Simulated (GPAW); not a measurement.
**Cs3Bi (Fm-3m): changed settings of a GW run in GPAW**

Aim: change inputs of a GW run on Cs3Bi (Fm-3m) and see what moves.

Method: LDA and many-body steps on it, plane waves, in GPAW 26.7.0.

## Step 1: Set-up

It takes space group Fm-3m (No. 225, cubic). The conventional cell has a = 9.393 Å, b = 9.393 Å, c = 9.393 Å, α = 90.00°, β = 90.00°, γ = 90.00°. Cs has 4 Bi at 4.07 Å and 4 Cs at 4.07 Å nearest. Nearest to Cs lie 8 Cs at 4.07 Å. Nearest to Bi lie 8 Cs at 4.07 Å. Farther neighbours are not listed.

Structure file:

```cif
data_structure
_symmetry_space_group_name_H-M 'P 1'
_symmetry_Int_Tables_number 1
_cell_length_a 6.6420
_cell_length_b 6.6420
_cell_length_c 6.6420
_cell_angle_alpha 60.000
_cell_angle_beta 60.000
_cell_angle_gamma 60.000
_cell_volume 207.19
loop_
_atom_site_label
_atom_site_type_symbol
_atom_site_fract_x
_atom_site_fract_y
_atom_site_fract_z
_atom_site_occupancy
Cs1 Cs 0.25000 0.25000 0.25000 1
Cs2 Cs 0.75000 0.75000 0.75000 1
Cs3 Cs 0.50000 0.50000 0.50000 1
Bi4 Bi 0.00000 0.00000 0.00000 1
```

The cell and positions are those that the Materials Project relaxed with its own functionals (PBE, PBE+U or r2SCAN), kept fixed. Spin-orbit coupling is left out unless a step names it.

## Step 2: Base

This step: GPAW 26.7.0; G0W0 on LDA, plane waves, PAW.

G0W0 replaces the xc potential by the self-energy, built once from these orbitals. Only a window of levels is corrected, while the sums run over the empty bands that the input names.

Contents of run.py:

```python
import json
import numpy as np
from gpaw.mpi import world
from gpaw.response.g0w0 import G0W0

gw = G0W0('full.gpw',
    filename='gw',
    kpts=[0, 1],
    bands=(19, 23),
    ecut=30,
    nbands=77,
    integrate_gamma='WS',
    ppa=True)
gw.calculate()
res = {mode: {k: v for k, v in r.items() if k != 'sigma_eskwn'}
       for mode, r in gw.all_results.items()}

if world.rank == 0:
    with open('result.json', 'w') as f:
        json.dump(res, f, default=lambda x: x.tolist())
```

Started as:

```bash
> mpirun -n 4 gpaw python run.py
```

Numbers of over 12 decimals in the logs are rounded to 6 here.

Log:

```text
Using integrator: PointIntegrator
FrequencyGridDescriptor(from 0.000+0.000j to 0.000+27.211j eV, 2 points)
Nonperiodic BCs:  [False False False]
Using integrator: PointIntegrator
FrequencyGridDescriptor(from 0.000+0.000j to 0.000+27.211j eV, 2 points)
Nonperiodic BCs:  [False False False]
  ___  _ _ _
 |   || | | |
 | | || | | |
 |__ ||_____|
 |___|

BZ k-points: Symmetries present (total): 48

  [... matrices ...]
8 k-points: 2 x 2 x 2 Monkhorst-Pack grid + [1/4,1/4,1/4]
3 k-points in the irreducible part of the Brillouin zone
       k-points in crystal coordinates                weights
   0:     0.00000000    0.00000000    0.00000000          1/8
   1:     0.50000000    0.50000000    0.00000000          3/8
   2:     0.50000000    0.50000000    0.50000000          4/8

Distributing spins, k-points and bands (1 x 2 x 4) over 4 processes
Number of blocks: 1

Quasi particle states:
k-points (IBZ indices): [0, 1]
Band range: (19, 23)
  [... matrices ...]
Computational parameters:
Plane wave cut-off: 30 eV
Number of bands: 77
Coulomb cutoff: None
Broadening: 0.1 eV

fxc modes: GW
Kernel: RPA
Using Godby-Needs plasmon-pole approximation:
  Fitting energy: i*E0, E0 = 1.000 Hartree
Summing all q:

Calculating screened Coulomb potential
No Coulomb truncation
FrequencyGridDescriptor(from 0.000+0.000j to 0.000+27.211j eV, 2 points)
Removing empty qpoint cache files...

Calculating chi0 body with:
    Ground state adapter containing:
    Number of spins: 1
    Number of kpoints: 8
    Number of irreducible kpoints: 3
    Number of completely occupied states: 21
    Number of partially occupied states: 21
    Occupied states memory: 13.738632 M / cpu

    Linear response parametrization:
    q_c: [0.0, 0.0, 0.0]
    Number of frequency points: 2
    Planewave cutoff: 30.0
    Number of bands: 77
    Number of planewaves: 65
    Broadening (eta): 1e-06
    comm.size: 4
    kncomm.size: 4
    blockcomm.size: 1

    Memory estimate of potentially large arrays:
        chi0_wGG: 0.128937 M / cpu
Integrating chi0 body.

Symmetries of q_c:
    Direct symmetries (Uq -> q): 48
    Indirect symmetries (TUq -> q): 0
In total 48 allowed symmetries.

  [... matrices ...]
3 groups of equivalent kpoints. 62.5% reduction.

Integral kind: response function
Integrating chi0 head and wings.

Symmetries of q_c:
    Direct symmetries (Uq -> q): 48
    Indirect symmetries (TUq -> q): 0
In total 48 allowed symmetries.

  [... matrices ...]
3 groups of equivalent kpoints. 62.5% reduction.

Integral kind: response function wings

Calculating chi0 body with:
    Ground state adapter containing:
    Number of spins: 1
    Number of kpoints: 8
    Number of irreducible kpoints: 3
    Number of completely occupied states: 21
    Number of partially occupied states: 21
    Occupied states memory: 13.738632 M / cpu

    Linear response parametrization:
[... the further q-points ...]

Results:
f:      Occupation numbers
eps:     KS-eigenvalues [eV]
vxc:     KS vxc [eV]
exx:     Exact exchange [eV]
sigma:   Self-energies [eV]
dsigma:  Self-energy derivatives
Z:       Renormalization factors
qp:      QP-energies [eV]

k-point 0 (0): (0.000, 0.000, 0.000)                GW
band       f     eps     vxc     exx   sigma  dsigma       Z      qp
                                                                   GW
  19   1.000   4.264 -10.554 -12.007   1.601  -0.263   0.792   4.381
  20   1.000   4.264 -10.554 -12.007   1.601  -0.263   0.792   4.381
  21   0.000   4.764  -9.165  -5.318  -3.004  -0.254   0.797   5.437
  22   0.000   5.775  -8.054  -4.066  -3.241  -0.253   0.798   6.371

k-point 1 (1): (0.500, 0.500, 0.000)                GW
band       f     eps     vxc     exx   sigma  dsigma       Z      qp
                                                                   GW
  19   1.000   4.640 -11.228 -12.682   1.691  -0.270   0.788   4.827
  20   1.000   4.640 -11.228 -12.682   1.691  -0.270   0.788   4.827
  21   0.000   5.651  -8.349  -4.159  -3.390  -0.252   0.798   6.289
  22   0.000   5.865  -8.795  -4.649  -3.282  -0.252   0.799   6.554
```

It took 9 s on 4 MPI ranks of Arm Neoverse V2, shared host; peak memory 1.6 GiB.

This step gave:

| Property | Result |
| --- | --- |
| G0W0 gap on the points computed | 0.6091 eV |
| least direct G0W0 gap on the computed points | 1.055 eV |
| Z at the valence top | 0.7876 |
| Z at the conduction bottom | 0.7974 |
| starting gap on the mesh | 0.1235 eV |
| k of the valence top | 0.5, 0.5, 0 |
| k of the conduction bottom | 0, 0, 0 |

The gap on the mesh goes from 0.12 eV to 0.61 eV, a correction of +0.49 eV.

## Step 3: Unknown kernel

This step: G0W0 with a vertex from the B3LYP kernel on LDA, plane waves, PAW.

Changes to run.py since step 2:

```diff
@@ -9,6 +9,7 @@
     bands=(19, 23),
-    ecut=30,
-    nbands=77,
+    ecut=40,
+    nbands=119,
     integrate_gamma='WS',
-    ppa=True)
+    ppa=True,
+    xc='B3LYP')
 gw.calculate()
```

Started as:

```bash
> mpirun -n 4 gpaw python run.py
```

Log:

```text
Using integrator: PointIntegrator
FrequencyGridDescriptor(from 0.000+0.000j to 0.000+27.211j eV, 2 points)
Nonperiodic BCs:  [False False False]
Using integrator: PointIntegrator
FrequencyGridDescriptor(from 0.000+0.000j to 0.000+27.211j eV, 2 points)
Nonperiodic BCs:  [False False False]

--- the script ended with ---
AttributeError: 'XCFlags' object has no attribute 'xc'
```

The job ended after 12 s (4 MPI ranks; peak memory 0.64 GiB).

The run stopped with an error after 12 s.

The program's words: AttributeError: 'XCFlags' object has no attribute 'xc'

The fault put into this input: unknown kernel.

## Step 4: The runs together

Times are wall times on 4 MPI ranks of Arm Neoverse V2, shared host, good to a factor of about two.

```csv
run,mesh,bands,screening cutoff (eV),DFT gap (eV),gap on the mesh (eV),direct (eV),time
base,2×2×2,77,30,0.124,0.609,1.055,9 s
```

## Step 5: Outcome

| Quantity | Value |
| --- | --- |
| base | 0.609 eV |
| known limits | not at the basis limit; model gap, bands may invert with spin-orbit coupling; no spin-orbit coupling; coarse k mesh |

What this shows: Bands and cutoff are finite, so the gap is not at the basis limit. The miss can reach some tenths of an eV and take either sign; the mesh is an error of its own. These stock PAW sets were not made for GW. In the G0W0 run levels were corrected at 2 k points alone, so a gap called «on the mesh» is the least over those, and an edge elsewhere would be missed. The 2×2×2 mesh is coarse for this cell, which bears on the long-range parts of exchange and screening. Mesh or cutoff lie under what a gap needs, so these runs test behaviour and cost; their gaps are not to be quoted. Where an edge is built on 6p states of lead, bismuth or thallium, scalar-relativistic gaps usually stand too wide, by a few tenths to over one eV. With atoms this heavy and so narrow a gap, spin-orbit coupling can invert the bands. These scalar-relativistic gaps are then model values, not to be set against experiment, and a spin-orbit change taken from DFT can't simply be added.

[Paths, hosts, dates, memory and timing lines, banners, echoed tables and standing remarks are left out of the program output.]

[Logs are printed without paths, hosts, clocks, repeated set-up lines and the standing remarks that a program may print on its own settings, such as how far it seeks lower states.]

[Runs of the session that timed out or met a known fault of the program may be left out.]

[Hosts, paths, dates, database ids (printed as entryN), source tags and the programs' standing remarks are cut or masked in the printed files.]
